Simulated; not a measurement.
# GaSb (F-43m): a volume series of phonon spectra

Aim: how the vibrations of GaSb shift with volume, and the expansion that follows.

Main program and level: unnamed code; DFT PBEsol, scalar-relativistic, plane waves, PAW; PAW set soft_1.

The database entry behind the starting cell differs from later determinations by our own check (about 0.4 % long), so it need not match the best structure at ambient conditions.

**1. The structure**

It takes space group F-43m (No. 216, cubic). The conventional cell has a = 6.118 Å, b = 6.118 Å, c = 6.118 Å, α = 90.00°, β = 90.00°, γ = 90.00°. Nearest to Ga lie 4 Sb at 2.65 Å. Nearest to Sb lie 4 Ga at 2.65 Å. Farther neighbours are not listed.

**2. A first coarse run**

A cheap single point shows whether the cell is a metal or an insulator and how far it is from rest; that sets the k-mesh and the occupations of what follows.

input.yaml

```yaml
crystal:
  lattice:
    - [0.0, 3.059, 3.059]
    - [3.059, 0.0, 3.059]
    - [3.059, 3.059, 0.0]
  atoms:
    - { symbol: Ga, position: [0.0, 0.0, 0.0] }
    - { symbol: Sb, position: [0.25, 0.25, 0.25] }
kpoints:
  mp_grid: { grid: [6, 6, 6] }
hamiltonian:
  xc: pbesol
  pseudopotentials: { kind: paw, paw: { folder: soft_1 }, xc_functional: pbe }
scf:
  occupations: { method: gaussian, width: 0.1 }
  lower_state_search: "off"
output:
  forces: true
  stress: true
  eigenvalues: true
```

Command:

```bash
$ dft run input.yaml --threads 8 --pin off --max-ram 16384MiB --backend cpu --events-out ev --progress --plain --runs-dir out
```

Numbers of over 12 decimals in the logs are rounded to 6 here.

Output:

```text
Engine: dft, aarch64-unknown-linux-gnu
Pseudopotentials: kind: paw
Pseudopotential: Ga, paw, valence charge 13, recommended cutoff 420 eV (normal), soft_1/Ga.paw
Pseudopotential: Sb, paw, valence charge 15, recommended cutoff 420 eV (normal), soft_1/Sb.paw
Functional definition: PBEsol
  exchange = pbesol_x
  correlation = pbesol_c
Crystal: 2 atoms, lattice volume = 57.249 Å³
Basis set: ecut = 420 eV, 1139 PW (Γ), exchange–correlation on 60×60×60 points (8 copies of the dense FFT grid, shifted against one another)
Bands: 18, of which v1, the nominal top of the filled ones, is band 14 counted from 1 (13 counted from 0)
Symmetry: 24 space group operations
Space group: F-43m (ITA 216), of the structure as read, at distance tolerance 3.9e-5 Å
k-points: 16 of 216 (time reversal used)
Non-local potential: Ga, projectors of the file, l = 0: 2, l = 1: 2, l = 2: 3, l = 3: 1
Non-local potential: Sb, projectors of the file, l = 0: 2, l = 1: 2, l = 2: 2, l = 3: 1
PAW form: soft (Blöchl's): semilocal exchange-correlation on the pseudo side does not see the compensation charge
PAW frozen core: Ga, regenerated for the run's functional, and the local potential with it (the file was generated under x = pbe(κ = 0.804, μ = 0.219515), c = pbe(β = 0.066725))
PAW frozen core: Sb, regenerated for the run's functional, and the local potential with it (the file was generated under x = pbe(κ = 0.804, μ = 0.219515), c = pbe(β = 0.066725))
PAW one-centre angular grid: Ga, 590 points (default); XC on 64 Gauss nodes
PAW one-centre angular grid: Sb, 590 points (default); XC on 64 Gauss nodes
Initial density: superposition of atomic densities (chi_scale 0.1, normalization cell, long waves kept (reshape's long-wave potential 0.00 eV rms))
Initial wavefunctions: pseudopotential atomic-orbital guess
Functional: x = pbesol(κ = 0.804, μ = 0.123457), c = pbesol(β = 0.046)
SCF iter   1: F=—  HF=-10151.669492 eV  |F-HF|=—  |Δ(HF+E_count)|=         —  Δρ=3.20e-2  dr2=4.17e-1  ethr=3.10e-3  ⟨swp⟩=5.9  Hψ=1556  notcnv=0
preconditioner: auto → none  [insulator: Δε(μ)=0.354 eV  Ē_g=14.711 eV  σ=0.100 eV  W_gap=0.68  n_scr=14 (ndim 8)  ℏωp=20.8 eV  f_vac=0.007  D(μ)=0.15/eV (n_scr^D=0)  ε∞_Penn≈3.0]
SCF iter   2: F=—  HF=-10151.592547 eV  |F-HF|=—  |Δ(HF+E_count)|=   7.69e-2  Δρ=1.45e-2  dr2=7.12e-2  ethr=1.49e-3  ⟨swp⟩=2.1  Hψ=481  notcnv=0
SCF iter   3: F=—  HF=-10151.591229 eV  |F-HF|=—  |Δ(HF+E_count)|=   1.32e-3  Δρ=5.20e-3  dr2=1.52e-2  ethr=2.54e-4  ⟨swp⟩=2.0  Hψ=496  notcnv=0
SCF iter   4: F=—  HF=-10151.584302 eV  |F-HF|=—  |Δ(HF+E_count)|=   6.93e-3  Δρ=8.27e-4  dr2=2.01e-4  ethr=5.41e-5  ⟨swp⟩=2.0  Hψ=495  notcnv=0
SCF iter   5: F=—  HF=-10151.584303 eV  |F-HF|=—  |Δ(HF+E_count)|=   4.17e-7  Δρ=3.64e-4  dr2=2.71e-5  ethr=7.18e-7  ⟨swp⟩=2.0  Hψ=438  notcnv=0
SCF iter   6: F=—  HF=-10151.584303 eV  |F-HF|=—  |Δ(HF+E_count)|=   6.77e-7  Δρ=3.29e-5  dr2=4.04e-7  ethr=9.68e-8  ⟨swp⟩=2.0  Hψ=494  notcnv=0
SCF iter   7: F=-10151.584303 eV  HF=-10151.584303 eV  |F-HF|=1.77e-8  |Δ(HF+E_count)|=   1.21e-7  Δρ=6.33e-6  dr2=1.96e-8  ethr=3.57e-10  ⟨swp⟩=6.9  Hψ=1524  notcnv=0
SCF 1 converged in 7 iterations: F = -10151.584303 eV  dr2 = 1.96e-8
  greatest PAW one-centre occupation: 0.996 electrons in one spin orbital (limit 2), on the Sb atom at site 1 (counted from 0), in its partial waves of l = 2
SCF converged after 7 iterations
Free energy (F): -10151.584303 eV
Harris-Foulkes:  -10151.584303 eV  (|F-HF|=1.77e-8)
Internal energy: -10151.583476 eV  (E = F + TS)
E sigma→0 (E₀):  -10151.583890 eV
Entropy (-TS):   -0.000827 eV (-0.414 meV/atom)
Fermi energy:    7.728508 eV
--- Per-component energies (eV) ---
  E_band       = -261.081714
  E_kinetic    = 275.770458
  E_local      = -3381.978778  (includes V_loc(G=0)·N_el)
  E_nonlocal   = 299.824254
  E_hartree    = 1728.828702
  E_xc         = -160.310039
  E_vxc        = -145.993549  (∫ρ·V_xc dr)
  E_paw        = -6420.993683  (= ΣΔE_a)
  E_vpaw       = -766.355783  (= ΣTr[D̂ρ^β])
  E_aug_tail   = -0.000086  (compensation charges beyond the density's cutoff)
  E_ewald      = -2493.919138
  E_core_change = 1.194834  (= ΣΔE_core)
  E_smearing   = -0.000827  (= −TS)
  E_closure    = 0.000000  (closes the sum)
  Σ components = -10151.584303   (vs F -10151.584303, Δ=0.00e0)
--- Forces (eV/Å), atoms counted from 1 ---
  atom   1  Ga     0.00000000     0.00000000     0.00000000
  atom   2  Sb    -0.00000000     0.00000000    -0.00000000
  max |Σ_I F_I| component: 2.20e-16 eV/Å
--- Stress (GPa, compression-positive) ---
       -0.072367      -0.000000      -0.000000
        0.000000      -0.072367       0.000000
       -0.000000       0.000000      -0.072367
  P = ⅓ Tr σ = -0.0724 GPa (-0.724 kbar)
--- Band table (eV; the first three rows and the last of 16) ---
  k-point 0: bands = [... 10 lower, -3.8185, 7.6662, 7.6852, 7.6852, 7.6852, 10.4501, 10.4501, 10.4501]
  k-point 1: bands = [... 10 lower, -3.5361, 4.9610, 7.2818, 7.2818, 8.6562, 10.9933, 10.9933, 11.5911]
  k-point 2: bands = [... 10 lower, -2.7832, 2.4911, 6.7386, 6.7386, 8.2255, 11.4359, 11.4359, 14.0470]
  k-point 15: bands = [... 10 lower, -1.3357, 0.9710, 4.4824, 4.6563, 10.2075, 10.4495, 13.7307, 13.7663]
```

The job ended after 0.97 s (8 threads of Arm Neoverse V2, shared host; peak memory 0.36 GiB).

In the SCF lines HF is the Harris–Foulkes energy and dr2 the Hartree energy of the density residual, in eV; the loop may stop once dr2 is under the threshold and the program's other checks hold. Hψ counts applications of the Hamiltonian.

This step gave:

```
pressure          : -0.07237 GPa
volume per atom   : 28.62 Å³/atom
gap on the k-mesh : 0 eV
```

The start is under -0.072 GPa at this level and looks like a metal on this mesh.

**3. Relaxation**

Phonons are second derivatives about a minimum, so cell and atoms are relaxed first, inside the symmetry of the start.

input.yaml: that of step 2 with these lines changed.

```diff
@@ -9,3 +9,3 @@
 kpoints:
-  mp_grid: { grid: [6, 6, 6] }
+  mp_grid: { grid: [12, 12, 12] }
 hamiltonian:
@@ -20 +20,6 @@
   eigenvalues: true
+relax:
+  adjacent_minimum: "off"
+  f_tol: 0.005
+  max_steps: 80
+  cell: { stress_tol: 0.05 }
```

Output:

```text
[...]
Crystal: 2 atoms, lattice volume = 57.249 Å³
Basis set: ecut = 420 eV, 1139 PW (Γ), exchange–correlation on 60×60×60 points (8 copies of the dense FFT grid, shifted against one another)
Bands: 18, of which v1, the nominal top of the filled ones, is band 14 counted from 1 (13 counted from 0)
Symmetry: 24 space group operations
[...]
k-points: 72 of 1728 (time reversal used)
[...]
SCF iter   1: F=—  HF=-10151.700735 eV  |F-HF|=—  |Δ(HF+E_count)|=         —  Δρ=3.16e-2  dr2=4.08e-1  ethr=3.10e-3  ⟨swp⟩=6.0  Hψ=7001  notcnv=0
[...]
SCF iter   7: F=-10151.616705 eV  HF=-10151.616705 eV  |F-HF|=1.71e-8  |Δ(HF+E_count)|=   8.55e-8  Δρ=6.22e-6  dr2=1.86e-8  ethr=3.57e-10  ⟨swp⟩=7.0  Hψ=6812  notcnv=0
SCF 1 converged in 7 iterations: F = -10151.616705 eV  dr2 = 1.86e-8
[...]
relax step   1: F+E_penalty+E_count = -10151.61670530 eV  Δ(F+E_penalty+E_count) = +0.000e0 eV  max|allowed force component| = 1.111e-16 eV/Å  Δτ_max = 0.0000 Å  P = -0.157 GPa  Ω = 57.249 Å³  (7 SCF iters, dr2 threshold 1.00e-7 eV, accepted)
Crystal: 2 atoms, lattice volume = 57.018 Å³
[...]
iter 1 solved again at ethr=7.27e-8 eV; its pass at ethr=3.10e-3 eV (dr2=2.04e-5 eV) is discarded
[...]
SCF iter   4: F=-10151.616812 eV  HF=-10151.616812 eV  |F-HF|=7.13e-9  |Δ(HF+E_count)|=   2.19e-7  Δρ=5.71e-6  dr2=1.13e-8  ethr=2.19e-10  ⟨swp⟩=4.1  Hψ=5878  notcnv=0
SCF 2 converged in 4 iterations: F = -10151.616812 eV  dr2 = 1.13e-8
relax step   2: F+E_penalty+E_count = -10151.61681216 eV  Δ(F+E_penalty+E_count) = -1.069e-4 eV  max|allowed force component| = 2.550e-17 eV/Å  Δτ_max = 0.0000 Å  P = +0.049 GPa  Ω = 57.018 Å³  energy of the carried Pulay correction = +2.864e-5 eV  (4 SCF iters, dr2 threshold 6.14e-8 eV, accepted)
[...]
SCF iter   1: F=—  HF=-10151.616782 eV  |F-HF|=—  |Δ(HF+E_count)|=         —  Δρ=6.87e-6  dr2=1.59e-8  ethr=4.19e-7  ⟨swp⟩=3.0  Hψ=10419  notcnv=0
eigensolver tolerance schedule: the retry pair's looser diagonalisation over-reported the residual by 7373.77 of it (diagonalisation noise at 291.33 of the residual, at the tolerance the schedule requests for it); recorded, not acted on — ethr = c·dr2/N_el stays at c = 1.0e-1
[...]
SCF iter   2: F=—  HF=-10151.616781 eV  |F-HF|=—  |Δ(HF+E_count)|=   9.13e-7  Δρ=4.94e-6  dr2=6.74e-9  ethr=5.68e-11  ⟨swp⟩=3.0  Hψ=2836  notcnv=0
[...]
SCF iter   5: F=-10151.616781 eV  HF=-10151.616781 eV  |F-HF|=7.28e-12  |Δ(HF+E_count)|=  2.55e-11  Δρ=1.76e-7  dr2=1.40e-11  ethr=1.00e-12  ⟨swp⟩=4.1  Hψ=6553  notcnv=0
SCF 3 converged in 5 iterations: F = -10151.616781 eV  dr2 = 1.40e-11
relax step   3: F+E_penalty+E_count = -10151.61678082 eV  Δ(F+E_penalty+E_count) = +3.134e-5 eV  max|allowed force component| = 3.493e-17 eV/Å  Δτ_max = 0.0000 Å  P = +0.049 GPa  Ω = 57.018 Å³  stress off target by 4.94e-2 GPa  SCF on the basis re-selected at this cell (its energy is not comparable with the rows above)  (5 SCF iters)
basis re-selected at this cell: Δ(F+E_penalty+E_count) = +3.134e-5 eV, ΔP = -0.000 GPa vs the last step (what re-selecting the basis moved, of the pressure what is left beyond the Pulay correction that the steps carried, after the strain that the cell walked since its last selection, with what the two solves' SCF thresholds leave and, on support functions, any second-order correction that the steps lacked; it is no m [...]
SCF converged after 5 iterations
Free energy (F): -10151.616781 eV
[...]
Internal energy: -10151.616653 eV  (E = F + TS)
E sigma→0 (E₀):  -10151.616717 eV
Entropy (-TS):   -0.000127 eV (-0.064 meV/atom)
Fermi energy:    7.787809 eV
[...]
--- Stress (GPa, compression-positive) ---
        0.049354      -0.000000      -0.000000
       -0.000000       0.049354       0.000000
        0.000000       0.000000       0.049354
  P = ⅓ Tr σ = 0.0494 GPa (0.494 kbar)
--- Band table (eV; the first three rows and the last of 72) ---
  k-point 0: bands = [... 10 lower, -3.8019, 7.7295, 7.7295, 7.7295, 7.7410, 10.4990, 10.4990, 10.4990]
  k-point 1: bands = [... 10 lower, -3.7299, 6.4086, 7.6050, 7.6050, 8.6140, 10.6700, 10.6700, 10.7464]
  k-point 2: bands = [... 10 lower, -3.5181, 5.0066, 7.3241, 7.3241, 8.7159, 11.0444, 11.0444, 11.6496]
  k-point 71: bands = [... 10 lower, -1.2935, 1.0391, 4.3418, 4.5637, 11.4090, 11.9846, 12.1152, 12.4390]
--- Relaxed structure (2 steps of the walk, 2 accepted, 1 SCFs on fresh bases) ---
  F+E_penalty+E_count = -10151.61678082 eV   max|allowed force component| = 3.493e-17 eV/Å   (the final SCF, on the basis selected at the relaxed cell)
  cell:  # Å, volume = 57.0179 Å³
    - [0, 3.054877, 3.054877]
    - [3.054877, 0, 3.054877]
    - [3.054877, 3.054877, 0]
  atoms:
    - { symbol: Ga, position: [0, 0, 0] }
    - { symbol: Sb, position: [0.25, 0.25, 0.25] }
```

It took 3.3 s on 8 threads; peak memory 0.48 GiB.

Relaxation path:

| step | energy less that of the first step (eV) | largest force component (eV/Å) | pressure (GPa) | volume (Å³) |
| --- | --- | --- | --- | --- |
| 1 | 0.0000 | 0.0000 | -0.16 | 57.25 |
| 2 | -0.0001 | 0.0000 | 0.05 | 57.02 |
| 3* | -0.0001 | 0.0000 | 0.05 | 57.02 |

Relaxation steps marked * repeat the geometry before them on a plane-wave basis chosen anew for their cell, so energy and pressure can jump there.

The run keeps the 24 symmetry operations that it works with, so distortions that break them were not tested.

```csv
"conventional cell, symmetrised",before,after,change
a (Å),6.118,6.110,-0.1 %
b (Å),6.118,6.110,-0.1 %
c (Å),6.118,6.110,-0.1 %
volume (Å³/atom),28.62,28.51,-0.4 %
```

The relaxed structure:

```xyz
2
Lattice="0.0000 3.0549 3.0549 3.0549 0.0000 3.0549 3.0549 3.0549 0.0000" Properties=species:S:1:pos:R:3 pbc="T T T"
Ga    0.0000    0.0000    0.0000
Sb    1.5274    1.5274    1.5274
```

Numbers from this step:

* pressure: 0.04935 GPa
* volume per atom: 28.51 Å³/atom

The cell shrank by 0.4 % in volume.

**4. Relaxing to small residual forces and stress**

The relaxation is repeated with tighter thresholds on force and stress, since phonons are sensitive to what is left; a change of mesh or smearing in the input moves the cell too.

input.yaml, the sections that differ from step 3:

```yaml
crystal:
  lattice:
    - [0.0, 3.0548771171, 3.0548771171]
    - [3.0548771171, 0.0, 3.0548771171]
    - [3.0548771171, 3.0548771171, 0.0]
  atoms:
    - { symbol: Ga, position: [0.0, 0.0, 0.0] }
    - { symbol: Sb, position: [0.25, 0.25, 0.25] }
scf:
  occupations: { method: methfessel_paxton, width: 0.2 }
  lower_state_search: "off"
relax:
  adjacent_minimum: "off"
  f_tol: 0.001
  max_steps: 60
  cell: { stress_tol: 0.01 }
# kpoints, hamiltonian, output: as in step 3
```

Output:

```text
[...]
Crystal: 2 atoms, lattice volume = 57.018 Å³
Basis set: ecut = 420 eV, 1139 PW (Γ), exchange–correlation on 60×60×60 points (8 copies of the dense FFT grid, shifted against one another)
Bands: 18, of which v1, the nominal top of the filled ones, is band 14 counted from 1 (13 counted from 0)
Symmetry: 24 space group operations
[...]
k-points: 72 of 1728 (time reversal used)
[...]
k-point 71: bands = [... 10 lower, -1.3025, 1.0313, 4.3344, 4.5562, 11.3944, 11.9728, 12.1016, 12.4276]
--- Relaxed structure (3 steps of the walk, 3 accepted, 1 SCFs on fresh bases) ---
[...]
cell:  # Å, volume = 57.0678 Å³
    - [0, 3.055768, 3.055768]
    - [3.055768, 0, 3.055768]
    - [3.055768, 3.055768, 0]
  atoms:
    - { symbol: Ga, position: [0, 0, 0] }
    - { symbol: Sb, position: [0.25, 0.25, 0.25] }
[key lines of the parts left out:]
SCF converged after 6 iterations
Free energy (F): -10151.616557 eV
Fermi energy:    7.765759 eV
P = ⅓ Tr σ = -0.0001 GPa (-0.001 kbar)
```

Wall time 4.2 s (8 threads); peak memory 0.49 GiB; 29 s of CPU time.

Little changed from the start: no atom moved by 0.005 Å and no cell edge by 0.1 %.

This step gave:

```
pressure        : -8.70e-5 GPa
volume per atom : 28.53 Å³/atom
```

The residual pressure is -8.7e-5 GPa, small enough for phonons.

(Part 1 of 4 ends here.)

[Logs are printed without paths, hosts, clocks, repeated set-up lines and the standing remarks that a program may print on its own settings, such as how far it seeks lower states.]

[Hosts, paths, dates, database ids (printed as entryN), source tags and the programs' standing remarks are cut or masked in the printed files.]

[A step with changed settings may run another functional than the one named; its input shows which.]

[Pressures of single members of a volume series are the stress at the run's cutoff; with an incomplete basis they can lie off −dE/dV of the same runs, and they are not shown converged.]
